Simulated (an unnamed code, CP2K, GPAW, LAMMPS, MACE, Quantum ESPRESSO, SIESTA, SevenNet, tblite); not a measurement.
## Liquid N-methylformamide at 298 K (108 atoms): one structure in several programs

Wanted: errors of other methods on liquid N-methylformamide at 298 K (108 atoms). A plane-wave run serves as the reference.

Main program and level: unnamed code; Kohn-Sham DFT, PBE, PAW, plane waves.

## Step 1: Starting point

The cell holds 108 atoms: 24 C, 12 N, 12 O and 60 H. Its edges and angles: a = 10.550 Å, b = 10.550 Å, c = 10.550 Å, α = 90.0°, β = 90.0°, γ = 90.0°. 12 N-methylformamide placed at random, at 1 g/cm³; overlaps pushed apart, then 10 ps at 398 K with MMFF94 bonds, angles, torsions, charges and radii (Halgren, J. Comput. Chem. 17, 490 (1996)) in harmonic and 12-6 forms. Snapshot after 20 ps at 298 K and fixed volume.

## Step 2: Plane-wave reference

The PAW files are the set soft_2.

Contents of input.yaml:

```yaml
crystal:
  lattice:
    - [10.55022, 0.0, 0.0]
    - [0.0, 10.55022, 0.0]
    - [0.0, 0.0, 10.55022]
  atoms:
    - { symbol: C, position: [0.4234, 0.99094, 0.26126] }
    - { symbol: "N", position: [0.29106, 0.97238, 0.25605] }
    - { symbol: C, position: [0.21021, 0.04448, 0.32787] }
    - { symbol: O, position: [0.24104, 0.1245, 0.40725] }
    [... 98 atom lines left out ...]
    - { symbol: O, position: [0.10708, 0.87791, 0.10483] }
    - { symbol: H, position: [0.09056, 0.88136, 0.84738] }
    - { symbol: H, position: [0.05765, 0.03338, 0.77604] }
    - { symbol: H, position: [0.19944, 0.00987, 0.86947] }
    - { symbol: H, position: [0.93444, 0.06673, 0.95501] }
    - { symbol: H, position: [0.94476, 0.96828, 0.13852] }
kpoints:
  mp_grid: { grid: [1, 1, 1] }
hamiltonian:
  xc: pbe
scf:
  occupations: { method: fermi_dirac, width: 0.05 }
output:
  forces: true
  eigenvalues: true
  populations: true
  stress: true
```

Started as:

```sh
> dft run input.yaml --threads 4 --pin off --max-ram 8192MiB --backend cpu --events-out ev --progress --plain --runs-dir out
```

Numbers of over 12 decimals in the logs are rounded to 6 here.

Output:

```text
[...]
Pseudopotentials: kind: paw
Pseudopotential: C, paw, valence charge 4, recommended cutoff 420 eV (normal), C.paw
Pseudopotential: N, paw, valence charge 5, recommended cutoff 420 eV (normal), N.paw
Pseudopotential: O, paw, valence charge 6, recommended cutoff 420 eV (normal), O.paw
Pseudopotential: H, paw, valence charge 1, recommended cutoff 420 eV (normal), H.paw
[... 5 lines on functional and potentials left out ...]
Crystal: 108 atoms, lattice volume = 1174.315 Å³
Basis set: ecut = 420 eV, 22983 PW (Γ), exchange–correlation on 144×144×144 points (8 copies of the dense FFT grid, shifted against one another)
Bands: 252, of which v1, the nominal top of the filled ones, is band 144 counted from 1 (143 counted from 0)
Symmetry: 1 space group operations
Space group: P1 (ITA 1), of the structure as read, at distance tolerance 1.1e-4 Å
k-points: 1
[... 9 lines on functional and potentials left out ...]
Initial density: superposition of atomic densities (neutral atoms: chi_scale 0, normalization atom), corrected by the library's trained network
Initial wavefunctions: pseudopotential atomic-orbital guess
[...]
SCF iter   1: F=—  HF=-18397.519059 eV  |F-HF|=—  |Δ(HF+E_count)|=         —  Δρ=6.91e-3  dr2=5.71e-1  ethr=1.77e-3  ⟨swp⟩=6.0  Hψ=1167  notcnv=0  defer=23
preconditioner: auto → Resta (q_TF=auto, 2.159 Å⁻¹)  ε∞=2.3  [insulator: Δε(μ)=4.428 eV  Ē_g=16.242 eV  σ=0.050 eV  W_gap=1.00  n_scr=202 (ndim 8)  ℏωp=18.4 eV  f_vac=0.260  D(μ)=0.00/eV (n_scr^D=0)  ε∞_Penn≈2.3]
[...]
SCF iter  10: F=—  HF=-18397.410476 eV  |F-HF|=—  |Δ(HF+E_count)|=   8.08e-9  Δρ=3.92e-6  dr2=1.73e-7  ethr=3.47e-11  ⟨swp⟩=15.0  Hψ=1619  notcnv=0
SCF iter  11: F=-18397.410476 eV  HF=-18397.410476 eV  |F-HF|=1.44e-9  |Δ(HF+E_count)|=   3.19e-8  Δρ=7.64e-7  dr2=6.16e-9  ethr=3.47e-11  ⟨swp⟩=2.0  Hψ=695  notcnv=0
SCF 1 converged in 11 iterations: F = -18397.410476 eV  dr2 = 6.16e-9
[...]
SCF converged after 11 iterations
Free energy (F): -18397.410476 eV
Harris-Foulkes:  -18397.410476 eV  (|F-HF|=1.44e-9)
Internal energy: -18397.410476 eV  (E = F + TS)
E sigma→0 (E₀):  -18397.410476 eV
Fermi energy:    1.345902 eV
--- Per-component energies (eV) ---
[...]
Σ components = -18397.410476   (vs F -18397.410476, Δ=0.00e0)
--- Forces (eV/Å), atoms counted from 1 ---
  atom   1  C      0.67123560     0.97478614     0.04982748
  atom   2  N     -1.40082156     1.26659763     1.18098398
  atom   3  C     -0.06353169    -1.38439362    -1.36853687
  atom   4  O      0.29619431     0.34830782    -0.07478743
[...]
atom 108  H     -0.89324790    -0.14214260     0.57002070
  max |Σ_I F_I| component: 2.69e-5 eV/Å
--- Stress (GPa, compression-positive) ---
        2.730054      -0.104474       0.555078
       -0.104474       1.854985       0.410113
        0.555080       0.410113       2.503483
  P = ⅓ Tr σ = 2.3628 GPa (23.628 kbar)
--- Band table (eV) ---
  k-point 0: bands = ["-21.8595", "-21.6827", "-21.6141", "-21.5871", [... 236 levels ...], "10.5812", "10.5885", "10.6866", "10.6973", "10.8033", "10.8385", "10.8940", "10.9452", "11.0235", "11.0671", "11.1005", "11.1422"]
--- Löwdin populations: 108 sites ---
  site symbol       q [e]
     0      C      4.3375
     1      N      5.2509
     2      C      3.6902
[...]
107      H      0.8431
  spilling = 0.014007 (of n_electrons = 288.000000)
```

Run time: 12 s. Hardware: 4 threads of Arm Neoverse V1, shared host; peak memory 1.2 GiB; 47 s of CPU time.

In the SCF lines HF is the Harris–Foulkes energy and dr2 the Hartree energy of the density residual, in eV; the loop may stop once dr2 is under the threshold and the program's other checks hold. Hψ counts applications of the Hamiltonian.

Read from the output:

```yaml
free_energy: -18397.4105 eV
free_energy_per_atom: -170.3464 eV/atom
scf_cycles: 11
pressure: 2.363 GPa
r_m_s_force_component: 0.9321 eV/Å
longest_force: 3.73 eV/Å
fermi_energy: 1.346 eV
spacing_of_highest_filled_and_lowest_empty_level: 4.049 eV
spilling_of_the_projection: 0.01401
```

Neighbours are counted within 1.34 Å (H-C), 1.27 Å (H-N), 1.79 Å (C-N), 1.62 Å (C-O).

Length of the force by element and coordination:

```csv
element,coordination,atoms,mean length of the force (eV/Å),spread,least,most
C,all,24,2.11,0.827,0.854,3.55
C,3,12,2.39,0.794,1.15,3.55
C,4,12,1.82,0.758,0.854,3.36
H,all,60,0.931,0.473,0.237,2.64
N,all,12,1.93,0.987,0.403,3.33
O,all,12,1.41,1.04,0.463,3.73
```

Löwdin charges by element and coordination (they lack the spilled electrons, 0.037 e an atom on average):

```csv
element,coordination,atoms,mean charge (e),spread,least,most
C,all,24,-0.0177,0.326,-0.368,0.320
C,3,12,0.308,0.0085,0.291,0.320
C,4,12,-0.343,0.0118,-0.368,-0.323
H,all,60,0.218,0.0546,0.146,0.339
N,all,12,-0.265,0.0143,-0.281,-0.236
O,all,12,-0.451,0.0131,-0.482,-0.431
```

The levels nearest the highest filled one (over half full), pooled over k-points and spins:

```csv
level less the highest filled one (eV),occupation
-0.504,2
-0.460,2
-0.393,2
-0.326,2
-0.258,2
0,2
4.05,0
4.08,0
4.18,0
4.25,0
4.34,0
4.43,0
```

## Step 3: Structure statistics

Density 1.00 g/cm³, 10.87 Å³ an atom.

Pair distribution functions g(r), in bins of 0.2 Å:

```csv
r (Å),total,H-H,H-C,H-N,H-O,C-C,C-N
0.90,0.08,0.00,0.00,0.69,0.00,0.00,0.00
1.10,4.15,0.00,13.00,6.70,0.00,0.00,0.00
1.30,1.01,0.00,0.00,0.00,0.00,0.00,9.70
1.50,0.50,0.00,0.00,0.00,0.00,0.00,10.05
1.70,0.55,1.60,0.00,0.00,0.42,0.00,0.00
1.90,0.69,1.30,0.00,0.68,1.63,0.00,0.00
2.10,1.56,0.33,1.57,6.48,2.16,0.00,0.00
2.30,0.60,0.87,0.20,0.13,0.35,0.86,0.00
2.50,0.74,1.20,0.41,0.10,1.15,2.40,0.00
2.70,0.86,1.15,0.95,0.27,1.17,0.00,0.00
2.90,0.71,0.80,0.57,0.54,0.86,0.00,0.00
3.10,0.98,0.87,1.25,0.93,1.54,0.33,0.00
3.30,0.98,0.79,1.58,0.95,1.01,0.14,0.45
3.50,1.03,1.07,1.22,0.47,1.05,1.17,1.48
3.70,1.01,0.99,0.95,0.86,1.04,1.19,1.18
3.90,1.02,1.12,0.92,0.63,1.25,1.38,1.28
4.10,0.96,1.20,0.58,1.16,0.65,1.92,0.87
4.30,1.07,0.96,1.05,1.32,1.37,0.53,0.97
4.50,0.93,0.96,1.00,0.76,0.89,1.28,0.56
4.70,1.03,0.95,0.97,1.27,0.97,0.96,1.39
4.90,0.94,0.80,1.04,0.93,0.95,1.08,1.07
5.10,1.09,1.07,1.11,1.15,0.87,1.06,1.87
```

Bonds by pair of elements; cutoffs follow the first minimum of g(r), held within bounds set by covalent radii, and pairs that aren't listed don't count as bonded:

```csv
pair A-B,cutoff (Å),bonds,mean length (Å),spread (Å),shortest (Å),B about A,A about B
H-C,1.34,48,1.10,0.025,1.04,0.8,2
H-N,1.27,12,1.02,0.021,0.997,0.2,1
C-N,1.79,24,1.41,0.05,1.33,1,2
C-O,1.62,12,1.22,0.015,1.20,0.5,1
```

How many atoms have how many bonded neighbours:

```csv
element,mean,1,3,4
C,3.5,0,12,12
H,1,60,0,0
N,3,0,12,0
O,1,12,0,0
```

## Step 4: The other programs

The programs:
- CP2K 2026.2: Gaussian basis with GTH pseudopotentials and a plane-wave density; labels give functional, basis (MOLOPT sets; SR short-range, UZH the newer set with its own potentials), grid cutoff/relative cutoff and solver (OT: orbital transformation; TRS4, TC2, SIGN: linear-scaling purification with its sparsity filter), or its built-in tight binding.
- GPAW 26.7.0: PAW with atomic orbitals (LCAO), plane waves or a real-space grid of spacing h.
- MACE: machine-learned potential, published weights.
- Quantum ESPRESSO 7.5: plane waves; labels (QE) give functional, pseudopotential set and cutoffs of waves/density.
- SIESTA 5.4.2: numerical atomic orbitals, whose automatically made sets are far from complete, with PseudoDojo norm-conserving potentials that we converted to its format (checked against plane waves on the same files for H, C, O, Si, Ge and Ca alone); labels give functional, basis size, energy shift and mesh cutoff.
- SevenNet: machine-learned potential, published weights.
- tblite 0.8.0: extended tight binding, driven from Python.

All use the same cell and atoms; the electronic-structure runs use the same k-mesh, and an electronic temperature of 580 K (0.05 eV) where levels are smeared.

Differences are against the plane-wave reference, forces as r.m.s. over components; share is that over the reference's r.m.s. force, slope the least-squares factor from reference forces to these. Total energies of different programs have different zeros and aren't compared.

```csv
run,"Δ force, r.m.s. (meV/Å)",share (%),slope,Δ pressure (GPa),Δ gap (eV),cores,CPU time,memory (GiB)
reference,-,-,-,-,-,4,47 s,1.2
"CP2K PBE, DZVP-MOLOPT-SR, 210/50 Ry, OT DIIS (coarse)",169,18.1,1.052,0.549,0.023,-,-,-
"CP2K PBE, DZVP-MOLOPT-SR, 300/50 Ry, OT DIIS (coarse)",169,18.1,1.053,0.505,0.0208,-,-,-
"GPAW PBE, LCAO dzp, h 0.18 Å",400,42.9,1.154,-,-0.0157,-,-,-
"GPAW PBE, LCAO sz(dzp), h 0.18 Å (coarse)",2464,264,1.781,-,-0.731,-,-,-
"GPAW PBE, LCAO szp(dzp), h 0.18 Å (coarse)",1311,141,1.161,-,-0.413,-,-,-
MACE MP-0b2 small potential,157,16.8,1.021,0.379,-,-,-,-
MACE MPA-0 medium potential,142,15.2,1.035,0.239,-,-,-,-
"QE PBE, sssp-1.3.0-efficiency, 60/480 Ry",40.0,4.29,1.018,-0.0825,-1.0e-4,-,-,-
"SIESTA PBE, DZP, shift 0.01 Ry, mesh 500 Ry",383,41.1,1.127,2.20,-0.0637,-,-,-
"SIESTA PBE, DZP, shift 0.04 Ry, mesh 500 Ry (coarse)",430,46.1,0.943,-5.19,-0.228,-,-,-
"SIESTA PBE, SZP, shift 0.01 Ry, mesh 500 Ry (coarse)",1244,134,1.353,8.63,-0.311,-,-,-
"SIESTA RPBE, PBE potentials, DZP, shift 0.01 Ry, mesh 500 Ry",335,35.9,1.115,2.93,-0.0373,-,-,-
SevenNet l3i5 potential,132,14.2,1.032,0.0228,-,-,-,-
tblite GFN1-xTB,309,33.2,0.873,-2.90,-,-,-,-
tblite GFN2-xTB,423,45.3,0.812,-3.43,-,-,-,-
```

Rows marked coarse were listed beforehand as settings not expected to be converged; some can still land near the reference.

CPU time is summed over cores on a shared host, where runs went side by side, so it is rough.

Runs without a result: CP2K HSE06 with ADMM, PBE0 potentials, DZVP-UZH, 600/50 Ry, OT DIIS (cut off at its time limit).

Mean charges by element (e), by run and scheme:

```csv
run,scheme,C,N,O,H
reference,Löwdin,-0.02,-0.27,-0.45,+0.22
"SIESTA PBE, DZP, shift 0.01 Ry, mesh 500 Ry",Hirshfeld,+0.04,-0.04,-0.20,+0.03
"SIESTA RPBE, PBE potentials, DZP, shift 0.01 Ry, mesh 500 Ry",Hirshfeld,+0.04,-0.04,-0.20,+0.03
tblite GFN1-xTB,Mulliken,+0.26,-0.34,-0.57,+0.08
tblite GFN2-xTB,Mulliken,+0.12,-0.18,-0.45,+0.08
```

The reference's Löwdin charges lack the electrons that the projection spills, 0.037 e an atom on average.

## Step 5: Summary of results

| Item | Value |
| --- | --- |
| reference r.m.s. force component | 0.932 eV/Å |
| nearest in forces | QE PBE, sssp-1.3.0-efficiency, 60/480 Ry, 4.3 % |
| farthest in forces | GPAW PBE, LCAO sz(dzp), h 0.18 Å (coarse), 264 % |

**Reading.** PBE on plane waves or a grid with other potentials, cutoffs or grids, coarse settings apart, differs from the reference by 4.3 % (QE PBE, sssp-1.3.0-efficiency, 60/480 Ry) of the r.m.s. force; this holds the reference's own error, so differences of a few per cent don't tell which side is nearer the exact PBE result (QE's 60 Ry are 816 eV, against the reference's 420 eV). The PBE runs in local orbitals, coarse settings apart, differ by 41 % (SIESTA PBE, DZP, shift 0.01 Ry, mesh 500 Ry) to 43 % (GPAW PBE, LCAO dzp, h 0.18 Å); basis, grid and potentials can all enter, and differences of this size make the forces unusable. Tight binding differs by 33 % (tblite GFN1-xTB) to 45 % (tblite GFN2-xTB); it is another model, with fitted parameters of its own, and the xTB methods hold dispersion. Machine-learned potentials differ by 14 % (SevenNet l3i5 potential) to 17 % (MACE MP-0b2 small potential); they were trained on other programs' data. Rows with another functional or a dispersion term differ by 36 % (SIESTA RPBE, PBE potentials, DZP, shift 0.01 Ry, mesh 500 Ry), which mixes the change of model with differences of basis and potentials, some of them made for another functional. Runs with settings chosen to be coarse differ by 18 % (CP2K PBE, DZVP-MOLOPT-SR, 300/50 Ry, OT DIIS) to 264 % (GPAW PBE, LCAO sz(dzp), h 0.18 Å), their programs' other errors included. The tblite GFN1-xTB pressure misses by -2.9 GPa. At the same functional, gaps differ from the reference's 4.05 eV by between -0.73 and +0.02 eV. In pressure, SIESTA PBE, SZP, shift 0.01 Ry, mesh 500 Ry misses by +8.6 GPa, at the same functional. Charges hang on model, scheme and program or settings: among these rows the mean for O runs from -0.57 to -0.20 e. In the reference: filled and empty levels are parted by 4.05 eV (at Γ alone); a semilocal functional tends to put such gaps too low. In a disordered cell it changes from sample to sample and from frame to frame. In the reference: mean Löwdin charges: C -0.02, H +0.22, N -0.27, O -0.45 e (they miss 1.4 % of the electrons, so they add up to more than the cell's charge). Periodic xTB results under one method name differ between programs and library versions. With short bonds to hydrogen, sets of potentials differ among themselves by several per cent in forces even at converged cutoffs, so the reference isn't exact here either. Machine-learned potentials mimic data converged in k, so the reference's own k-point error enters their differences. The network of contacts between molecules at the start is that of the classical potential that made the cell, and needn't be the one that DFT or experiment would give. The reference's PBE has no dispersion term, which matters for the binding between molecules or layers. The density was typed from a rule of thumb and may lie off the real one at this temperature. The electronic-structure runs sample only Γ, in a cell whose shortest periodic width is 11 Å.

[Also dropped from logs without a mark: logging warnings of Python, and SIESTA's first energy breakdown and zero terms.]

[Logs are printed without paths, hosts, clocks, repeated set-up lines and the standing remarks that a program may print on its own settings, such as how far it seeks lower states.]

[Hosts, paths, dates, database ids (printed as entryN), source tags and the programs' standing remarks are cut or masked in the printed files.]

[The MMFF94 radii named for the starting cell were scaled by 0.96; in molecules described by MMFF94, hydrogen bound to N, O or S took a small fixed 12-6 site in their place.]
